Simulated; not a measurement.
# V_H (−1) in a 96-atom cell of MgH2 (Pbcn), part 2 of 3

Aim: the structure, spin and electronic states of V_H in MgH2 (Pbcn) with charge −1. The model is a cell of 96 host atoms with 1 H taken out.

Plane-wave PAW DFT, r2SCAN; relaxation and single points of a defect supercell at fixed charge in a uniform background.

So far: The starting structure; Relaxing the atoms, r2SCAN.

## 3. Single point

Level of this step: plane-wave PAW DFT, r2SCAN; single point of a charged defect supercell on the structure relaxed with r2SCAN.

Defect states can disperse in a cell of this size, so the energy is taken again at a 2×2×2 shifted mesh, on the relaxed structure. This run also reports how far each state near the gap is spread.

The sampling is now a 2×2×2 shifted mesh.

qm1.point/input.yaml reads:

```yaml
crystal:
  checkpoint: "../qm1.relax.run"
  host: checkpoint
total_charge: -1
basis:
  ecutwfc: 500
  xc_grid: 2
hamiltonian:
  xc: r2scan
kpoints:
  mp_grid: { grid: [2, 2, 2], shift: [0.5, 0.5, 0.5] }
scf:
  occupations: { method: fermi_dirac, width: 0.01 }
  max_iter: 100
output:
  forces: true
  eigenvalues: true
  charged_corrections:
    epsilon: [4.21, 4.31, 4.31]
    static_epsilon: [11.71, 11.32, 11.39]
    defect_position: [0.636154, 0.445534, 0.540094]
  eigenstates: { localisation: true }
  populations: true
  band_densities: [{ bands: [v1, v1] }, { bands: [c1, c1] }]
  write_density: true
  write_potential: true
  volumetric_format: npy
  elf: true
checkpoint:
  read: "../qm1.relax.run"
  write: "../qm1.point.run"
  compress: false
  write_wavefunctions: false
  write_every: 100000
```

The run is started by

```console
dft run input.yaml --threads 4 --pin off --max-ram 6594MiB --backend cpu --events-out ev --progress --plain --runs-dir out
```

Numbers of over 12 decimals in the logs are rounded to 6 here.

Log:

```text
[...]
crystal.checkpoint: the structure is that of <dir>, a `relax` run, at its step 5: its result, under r2scan at a charge of -1 e; 95 atoms read, 0 with a starting moment; crystal.structure_sha256 for this input is
[...]
Crystal: 95 atoms, lattice volume = 948.572 Å³
Basis set: ecut = 500 eV, 24133 PW (Γ), exchange–correlation on 144×160×144 points (8 copies of the dense FFT grid, shifted against one another)
Bands: 287, of which v1, the nominal top of the filled ones, is band 192 counted from 1 (191 counted from 0)
Symmetry: 1 space group operations
[...]
k-points: 4 of 8 (time reversal used)
[...]
SCF iter   5: F=-62668.269721 eV  HF=-62668.269721 eV  |F-HF|=4.99e-8  |Δ(HF+E_count)|=   1.29e-6  Δρ=2.33e-6  dr2=4.63e-8  dr2_τ=1.56e-9  ethr=2.60e-11  ⟨swp⟩=15.0  Hψ=8347  notcnv=0
SCF 1 converged in 5 iterations: F = -62668.269721 eV  dr2 = 4.63e-8
[...]
SCF converged after 5 iterations
Free energy (F): -62668.269721 eV
[...]
Internal energy: -62668.269721 eV  (E = F + TS)
E sigma→0 (E₀):  -62668.269721 eV
Fermi energy:    5.556025 eV
[...]
--- Forces (eV/Å), atoms counted from 1 ---
  atom   1  Mg     0.00038432    -0.00634207     0.01772352
  atom   2  Mg    -0.00634173     0.00978726     0.00706596
  [... 4 atoms left out ...]
  atom   7  H     -0.02199485     0.01027793     0.03807713
  [... 41 atoms left out ...]
  atom  49  Mg    -0.01765091    -0.02684850    -0.05309421
  [... 12 atoms left out ...]
  atom  62  Mg    -0.01367813    -0.00450053    -0.00588985
  [... 2 atoms left out ...]
  atom  65  H      0.01449975     0.00067993    -0.07417237
  [... 3 atoms left out ...]
  atom  69  H      0.01221765    -0.02214188    -0.00898002
  [... 10 atoms left out ...]
  atom  80  H      0.01983610    -0.03020332     0.05946881
  [... 2 atoms left out ...]
  atom  83  H     -0.01914338    -0.00340315    -0.03097560
  [... 2 atoms left out ...]
  atom  86  Mg    -0.00078266     0.05060767     0.00743442
  [... 6 atoms left out ...]
  atom  93  H      0.02911589     0.03118255    -0.01472161
  [... 1 atom left out ...]
  atom  95  H     -0.01635537    -0.01502094     0.01112688
  max |Σ_I F_I| component: 5.58e-4 eV/Å
[...]
F Makov-Payne    = n/a  (the rows are of the electrons' constant alone; dft place-levels tells what screens the charge)
[...]
--- Band table (eV) ---
[...]
[... further k-points left out ...]
--- Löwdin populations: 95 sites ---
  site symbol       q [e]
     0     Mg      8.5267
     1     Mg      8.5276
  [... 4 atoms left out ...]
     6      H      1.7100
  [... 41 atoms left out ...]
    48     Mg      8.7847
  [... 12 atoms left out ...]
    61     Mg      8.9249
  [... 2 atoms left out ...]
    64      H      1.6997
  [... 3 atoms left out ...]
    68      H      1.7084
  [... 10 atoms left out ...]
    79      H      1.7175
  [... 2 atoms left out ...]
    82      H      1.7060
  [... 2 atoms left out ...]
    85     Mg      8.7356
  [... 6 atoms left out ...]
    92      H      1.7102
  [... 1 atom left out ...]
    94      H      1.7078
  spilling = 0.006877 (of n_electrons = 384.000000)
--- Band densities, each state counted as filled ---
  window                                       electrons  max residual (eV)  cut levels
  bands: [v1, v1]                               2.000000             3.4e-9           0
  bands: [c1, c1]                               2.000000             3.8e-4           0
```

Run time: 2.3 min. Hardware: 4 threads of Arm Neoverse V1, shared host; peak memory 4.9 GiB.

In the SCF lines HF is the Harris–Foulkes energy and dr2 the Hartree energy of the density residual, in eV; the loop may stop once dr2 is under the threshold and the program's other checks hold. Hψ counts applications of the Hamiltonian.

Under r2SCAN at a 2×2×2 shifted mesh the largest force component on this structure is 0.07 eV/Å.

States next to the filling edge at the first k-point, on the run's own zero (eigenstates.tsv). The participation number counts the atoms that a state is spread over, of 95; bands count from 0.

```tsv
spin	band	energy (eV)	occupation	participation	largest share on	share
both	186	1.470	2.00	48.7	H80	0.05
both	187	1.509	2.00	50.0	H46	0.04
both	188	1.552	2.00	45.2	H23	0.07
both	189	1.614	2.00	50.0	H83	0.04
both	190	1.659	2.00	46.6	H55	0.05
both	191	4.563	2.00	9.9	Mg62	0.21
both	192	6.551	0.00	92.0	H32	0.01
both	193	6.756	0.00	92.8	H33	0.01
both	194	6.961	0.00	91.9	Mg49	0.02
both	195	7.043	0.00	89.6	H41	0.02
both	196	7.128	0.00	91.5	H12	0.02
```

Under r2SCAN at the first k-point of a 2×2×2 shifted mesh, the highest filled state is spread over 10 of 95 atoms, and the lowest empty one, 1.99 eV above it, is spread over 92 of 95 atoms.

Valence electrons by atom (Löwdin), nearest atoms first, with the excess over far atoms of the same element, which can also hold differences between inequivalent host sites (the log counts sites from 0):

```tsv
atom	distance from the centre (Å)	electrons	excess
Mg62	1.63	8.925	0.398
Mg49	1.79	8.785	0.258
Mg86	1.86	8.736	0.209
H80	2.53	1.717	0.010
H83	2.74	1.706	-0.001
H69	2.74	1.708	0.001
H93	2.76	1.710	0.003
H65	2.79	1.700	-0.008
```

Smooth density of the highest filled band in the ac plane at fractional y = 0.445, through the centre, with atoms of Mg and H within 0.45 Å of it.

Ten steps, logarithmic in the rise over the least value, from '_' (0.00 Å⁻³) to '@' (0.16 Å⁻³), each cell a mean:
```
__________________________________________________
____________________________........______________
__________________________....::::..______......__
..____________..........____........__..::::::::..
..__________..::----::..______________..--====--::
::..______..::--====::____....::::....__--++++++--
::..______..::--++++::__::--==++++==--....++**++--
::..______..::------..::==++**######**==::::------
....________......__..==++##%%%%%%%%##**==..__....
....::::::....______--++**%%@@@@@@@@%%##++--..____
....--==--....______--++##%%@@@@@@@@@@%%**==..____
....::--::....______--++##%%@@@@@@@@@@%%**--..____
..............______::==**##%%@@@@@@%%**==::____..
..__________________..--++**##%%%%##++==::____....
..____________________::--==++****==++==______....
______________________....::--==--::::::__________
____________________________....__________________
________________________________________......____
________________....____________________..--::..__
________________....____________________..::::..__
__________________________________________......__
______________________________......______________
______..______________________::::....____________
______..______________________......______________
```
Columns run along a (9.0 Å), rows up along c (9.8 Å). Atoms in or near the plane, at fractional coordinates: Mg at (0.25, 0.38), H at (0.36, 0.21), H at (0.14, 0.04), Mg at (0.25, 0.87), H at (0.36, 0.71), H at (0.14, 0.54), Mg at (0.74, 0.39), H at (0.86, 0.22), H at (0.64, 0.04), Mg at (0.75, 0.88), H at (0.87, 0.72).

Smooth density of the lowest empty band in the ac plane at fractional y = 0.445, through the centre, with atoms of Mg and H within 0.45 Å of it.

Ten steps, logarithmic in the rise over the least value, from '0' (0.13 × 1e-3 Å⁻³) to '9' (4.86 × 1e-3 Å⁻³), each cell a mean:
```
4689998764103568888775301
6789987666545678886656555
7789878788776678877778877
7667767799876656655689987
5323567899876421346789987
5555677888765555677788876
7788877666666778888766767
9999887667788889988777888
9999887789999888888899999
9988777899999877778999999
8766667889998765467899998
5567887777777776667888876
5689998753356788877765433
6789987554356789875555444
6789878777766788877777766
6667767789876567766789876
3235677899864214567899875
4456788888653345678888754
7888887766666777887777556
9999987667888888887667788
9999987788999999887788999
9998877889999888777789999
8777667888888777667889988
5567888777666556777887765
```
Columns run along a (9.0 Å), rows up along c (9.8 Å). Atoms in or near the plane, at fractional coordinates: Mg at (0.25, 0.38), H at (0.36, 0.21), H at (0.14, 0.04), Mg at (0.25, 0.87), H at (0.36, 0.71), H at (0.14, 0.54), Mg at (0.74, 0.39), H at (0.86, 0.22), H at (0.64, 0.04), Mg at (0.75, 0.88), H at (0.87, 0.72).

Valence density in the ac plane at fractional y = 0.445, through the centre, with atoms of Mg and H within 0.45 Å of it. It is the smooth field of the valence electrons, not physical close to the nuclei.

Values in units of 1e0 e/Å³, 13 rows by 16 columns, each cell a mean:
```
0.0 0.1 0.2 0.4 0.6 0.1 0.1 0.0 0.0 0.1 0.2 0.5 0.8 0.1 0.1 0.0
0.0 0.0 0.1 4.3 8.1 0.4 0.1 0.0 0.0 0.0 0.1 4.7 8.4 0.6 0.1 0.0
0.0 0.1 0.1 0.5 0.8 0.3 0.2 0.1 0.0 0.1 0.1 0.4 0.7 0.3 0.3 0.1
0.1 0.0 0.1 0.1 0.2 0.9 0.8 0.2 0.1 0.1 0.1 0.1 0.2 0.7 1.0 0.2
0.1 0.1 0.1 0.1 0.1 0.3 0.3 0.1 0.1 0.1 0.1 0.1 0.1 0.2 0.3 0.1
0.1 0.5 0.9 0.3 0.1 0.1 0.1 0.1 0.1 0.2 0.2 0.1 0.1 0.1 0.1 0.0
0.1 0.3 0.5 0.3 0.1 0.1 0.1 0.1 0.1 0.1 0.2 0.2 0.1 0.1 0.1 0.0
0.0 0.1 0.1 2.7 4.7 0.3 0.1 0.0 0.0 0.1 0.2 5.1 5.2 0.2 0.1 0.0
0.0 0.1 0.1 2.5 4.4 0.3 0.1 0.0 0.0 0.1 0.1 2.4 2.4 0.2 0.1 0.0
0.0 0.1 0.1 0.1 0.2 0.5 0.4 0.1 0.0 0.1 0.1 0.1 0.2 0.6 0.5 0.1
0.1 0.1 0.1 0.1 0.2 0.7 0.7 0.2 0.1 0.1 0.1 0.1 0.2 0.7 0.6 0.2
0.1 0.2 0.4 0.2 0.1 0.1 0.1 0.1 0.1 0.2 0.4 0.2 0.1 0.1 0.1 0.1
0.1 0.5 1.1 0.4 0.1 0.1 0.1 0.0 0.1 0.5 1.1 0.4 0.1 0.1 0.1 0.0
```
Columns run along a (9.0 Å), rows up along c (9.8 Å). Atoms in or near the plane, at fractional coordinates: Mg at (0.25, 0.38), H at (0.36, 0.21), H at (0.14, 0.04), Mg at (0.25, 0.87), H at (0.36, 0.71), H at (0.14, 0.54), Mg at (0.74, 0.39), H at (0.86, 0.22), H at (0.64, 0.04), Mg at (0.75, 0.88), H at (0.87, 0.72).

## 4. A twin run

The first relaxation is repeated from another random start, with a change in its input.

qm1.try0/input.yaml reads:

```yaml
crystal:
  lattice:
    - [4.47819636, 0.0, 0.0]
    - [0.0, 5.4013991, 0.0]
    - [0.0, 0.0, 4.90197395]
  atoms:
    - { symbol: Mg, position: [0.5, 0.83404754, 0.75] }
    - { symbol: Mg, position: [0.0, 0.66595246, 0.25] }
    - { symbol: Mg, position: [0.5, 0.16595246, 0.25] }
    - { symbol: Mg, position: [0.0, 0.33404754, 0.75] }
    - { symbol: H, position: [0.72799435, 0.89007645, 0.41977798] }
    - { symbol: H, position: [0.22799435, 0.60992355, 0.58022202] }
    - { symbol: H, position: [0.77200565, 0.60992355, 0.91977798] }
    - { symbol: H, position: [0.27200565, 0.89007645, 0.08022202] }
    - { symbol: H, position: [0.72799435, 0.10992355, 0.91977798] }
    - { symbol: H, position: [0.22799435, 0.39007645, 0.08022202] }
    - { symbol: H, position: [0.77200565, 0.39007645, 0.41977798] }
    - { symbol: H, position: [0.27200565, 0.10992355, 0.58022202] }
  supercell: [2, 2, 2]
  defects: [{ vacancy: 67 }]
total_charge: -1
basis:
  ecutwfc: 500
  xc_grid: 2
hamiltonian:
  xc: r2scan
kpoints:
  mp_grid: { grid: [1, 1, 1] }
scf:
  occupations: { method: fixed }
  max_iter: 100
output:
  forces: true
  charged_corrections:
    epsilon: [4.21, 4.31, 4.31]
    static_epsilon: [11.71, 11.32, 11.39]
    defect_position: [0.636154, 0.445534, 0.540094]
relax:
  f_tol: 0.02
  max_steps: 40
  random_displacement: { amplitude: 0.03, seed: 8875 }
magnetization:
  spin_polarized: true
  initial_magnetization: 2
  spin_locking: { lock_magnetization: hard }
```

Log:

```text
[...]
Warning: This run holds its total moment fixed (magnetization.spin_locking.lock_magnetization: hard) and mixes its density by anderson or broyden (scf.mixing.algorithm, typed or taken by auto). [...]
[...]
Crystal: 95 atoms, lattice volume = 948.572 Å³
Basis set: ecut = 500 eV, 24133 PW (Γ), exchange–correlation on 144×160×144 points (8 copies of the dense FFT grid, shifted against one another)
Bands: 288, of which v1, the nominal top of the filled ones, is band 192 counted from 1 (191 counted from 0)
Symmetry: 1 space group operations
k-points: 1
[...]
Starting moments: Σ|m| = 2 μB on 95 of 95 sites
[...]
SCF iter   1: F=—  HF=-62675.274939 eV  |F-HF|=—  |Δ(HF+E_count)|=         —  Δρ=4.14e-2 (↑4.10e-2 ↓4.14e-2)  dr2=5.84e1  dr2_τ=8.97e-2  dr2_m=7.51e-2  M=2.000 μB ∫|m|=2.016 μB  β_m=1.20  ethr=3.10e-3  ⟨swp⟩=5.0  Hψ=1612  notcnv=0  defer=178
[...]
spin=Collinear: Resta preconditioning applied to the charge; magnetization (m = ρ↑ − ρ↓) channel mixes plain (no charge-response kernel on spin).
SCF iter   2: F=—  HF=-62671.265281 eV  |F-HF|=—  |Δ(HF+E_count)|=    4.01e0  Δρ=2.94e-2 (↑2.88e-2 ↓2.94e-2)  dr2=3.03e1  dr2_τ=9.76e-2  dr2_m=2.41e-3  M=2.000 μB ∫|m|=2.097 μB  β_m=1.20  ethr=3.10e-3  ⟨swp⟩=2.0  Hψ=610  notcnv=0  defer=176  κ⁻¹=1.0e0(r=1)
[...]
SCF iter  11: F=-62665.682567 eV  HF=-62665.682568 eV  |F-HF|=1.34e-7  |Δ(HF+E_count)|=   1.72e-6  Δρ=3.92e-6 (↑3.92e-6 ↓3.63e-6)  dr2=5.18e-7  dr2_τ=3.58e-9  dr2_m=1.24e-8  M=2.000 μB ∫|m|=2.125 μB  ethr=6.31e-10  ⟨swp⟩=3.5  Hψ=1046  notcnv=0
SCF 1 converged in 11 iterations: F = -62665.682567 eV  dr2 = 5.18e-7
[...]
relax step   1: F+E_penalty+E_count = -62665.68256750 eV  Δ(F+E_penalty+E_count) = +0.000e0 eV  max|allowed force component| = 2.594e-1 eV/Å  Δτ_max = 0.0000 Å  (11 SCF iters, dr2 threshold 1.00e-5 eV, accepted)
[...]
relax step   2: F+E_penalty+E_count = -62665.75655602 eV  Δ(F+E_penalty+E_count) = -7.399e-2 eV  max|allowed force component| = 2.296e-1 eV/Å  Δτ_max = 0.1072 Å  (9 SCF iters, dr2 threshold 4.21e-6 eV, accepted)
[...]
relax step   4: F+E_penalty+E_count = -62665.89201514 eV  Δ(F+E_penalty+E_count) = -2.101e-7 eV  max|allowed force component| = 1.423e-2 eV/Å  Δτ_max = 0.0000 Å  (4 SCF iters, accepted)
NSCF: frozen V_eff on 1 k-points
the search or the solves at the SCF's close seem to have found levels that the self-consistency loop had missed (the run counts 1). By its estimate they hold under 1e-12 electrons; where the run keeps them, the occupations were computed again with them
[...]
SCF 5 converged in 2 iterations: F = -62665.892015 eV  dr2 = 6.15e-9
[...]
SCF converged after 2 iterations
Stability not checked: this state was not tested for a lower state beside it, because the mixer in use, unlike msr1, does not test its closes by its own steps (another_mixer; see scf.mixing.algorithm and scf.lower_state_search)
Magnetization: 2.0000 μB (193.0000 up, 191.0000 down)
Absolute magnetization: 2.1242 μB (∫|ρ↑−ρ↓|, with the PAW one-centre terms)
[...]
Per-site moments (μB) at R_I (Å): [(0.0027348, 0.785606), (0.00236828, 0.786848), (0.00191429, 0.785424), [... 92 left out ...]
Free energy (F): -62665.892015 eV
[...]
Internal energy: -62665.892015 eV  (E = F + TS)
E sigma→0 (E₀):  -62665.892015 eV
Fermi energy:    6.007111 (↑ 6.229379, ↓ 1.892971) eV
[...]
--- Forces (eV/Å), atoms counted from 1 ---
  atom   1  Mg    -0.00871031    -0.00866745    -0.00122845
  atom   2  Mg     0.00402862    -0.00552066     0.00198187
  [... 46 atoms left out ...]
  atom  49  Mg     0.00996511    -0.00402605    -0.00785191
  [... 5 atoms left out ...]
  atom  55  H     -0.00837011     0.00497587     0.00215343
  [... 6 atoms left out ...]
  atom  62  Mg    -0.00468861    -0.00834402     0.00267573
  [... 2 atoms left out ...]
  atom  65  H     -0.00678820    -0.00067937     0.00162863
  [... 3 atoms left out ...]
  atom  69  H     -0.00115130     0.00552544     0.00308830
  [... 10 atoms left out ...]
  atom  80  H     -0.00196424    -0.00381471     0.00206801
  [... 2 atoms left out ...]
  atom  83  H     -0.00328910     0.00021315     0.00548422
  [... 2 atoms left out ...]
  atom  86  Mg     0.00895826     0.01294616     0.00041990
[...]
atom  93  H      0.00276379    -0.00714707    -0.00140710
  [... 1 atom left out ...]
  atom  95  H      0.00000928    -0.00305330    -0.00670367
  max |Σ_I F_I| component: 4.17e-4 eV/Å
[...]
--- Band table (eV) ---
[...]
--- Relaxed structure (4 steps of the walk, 4 accepted, 0 SCFs on fresh bases) ---
  F+E_penalty+E_count = -62665.89201514 eV   max|allowed force component| = 1.423e-2 eV/Å
  atoms:
    - { symbol: Mg, position: [0.249844, 0.417085, 0.374849] }
    - { symbol: Mg, position: [-0.000277, 0.332686, 0.125074] }
[...]
- { symbol: Mg, position: [0.749838, 0.416124, 0.374362] }
[...]
- { symbol: H, position: [0.886957, 0.304599, 0.458355] }
[...]
- { symbol: Mg, position: [0.501623, 0.335238, 0.624402] }
[...]
- { symbol: H, position: [0.863343, 0.445444, 0.709373] }
[...]
- { symbol: H, position: [0.615315, 0.196534, 0.539883] }
    [... 10 atoms left out ...]
    - { symbol: H, position: [0.860385, 0.554867, 0.460049] }
    [... 2 atoms left out ...]
    - { symbol: H, position: [0.636239, 0.554253, 0.290569] }
    [... 2 atoms left out ...]
    - { symbol: Mg, position: [0.751106, 0.585469, 0.626943] }
    [... 6 atoms left out ...]
    - { symbol: H, position: [0.613022, 0.694227, 0.541559] }
    [... 1 atom left out ...]
    - { symbol: H, position: [0.635394, 0.555414, 0.790238] }
```

It took 2.3 min on 4 threads; peak memory 2.1 GiB.

The change under test: higher spin. Keys that steer the run, such as step limits, occupations and the start, can differ too, as the input shows.

Step by step:

```tsv
step	energy less that of the first step (eV)	largest force component (eV/Å)
1	0.0000	0.2594
2	-0.0740	0.2296
3	-0.2094	0.0142
4	-0.2094	0.0142
```

The atoms that moved most (Å, from the sites as typed, ahead of the random displacement):

```tsv
atom	dx	dy	dz	length
Mg86	0.011	0.027	0.019	0.035
H80	-0.032	-0.001	0.002	0.032
Mg62	0.015	0.024	-0.006	0.029
H23	0.012	0.005	-0.016	0.021
H69	0.013	0.016	-0.002	0.020
H93	-0.008	-0.009	0.014	0.019
H55	0.009	-0.004	-0.015	0.018
Mg75	0.005	-0.013	0.008	0.016
```

With the change (higher spin) the relaxation ends 1.067 eV above the first.

The relaxation ends 2.2 meV an atom lower than the displaced start, with a largest force component of 0.014 eV/Å.

(Part 2 of 3 ends here.)

[Logs are printed without paths, hosts, clocks, repeated set-up lines and the standing remarks that a program may print on its own settings, such as how far it seeks lower states.]

[Hosts, paths, dates, database ids (printed as entryN), source tags and the programs' standing remarks are cut or masked in the printed files.]

[A defect's name tells the site on which it was built; relaxed atoms can leave that site.]

[For some hosts the program warned that the k-mesh of the response run may be too coarse for force constants and the static dielectric constant; such warnings are not shown here.]
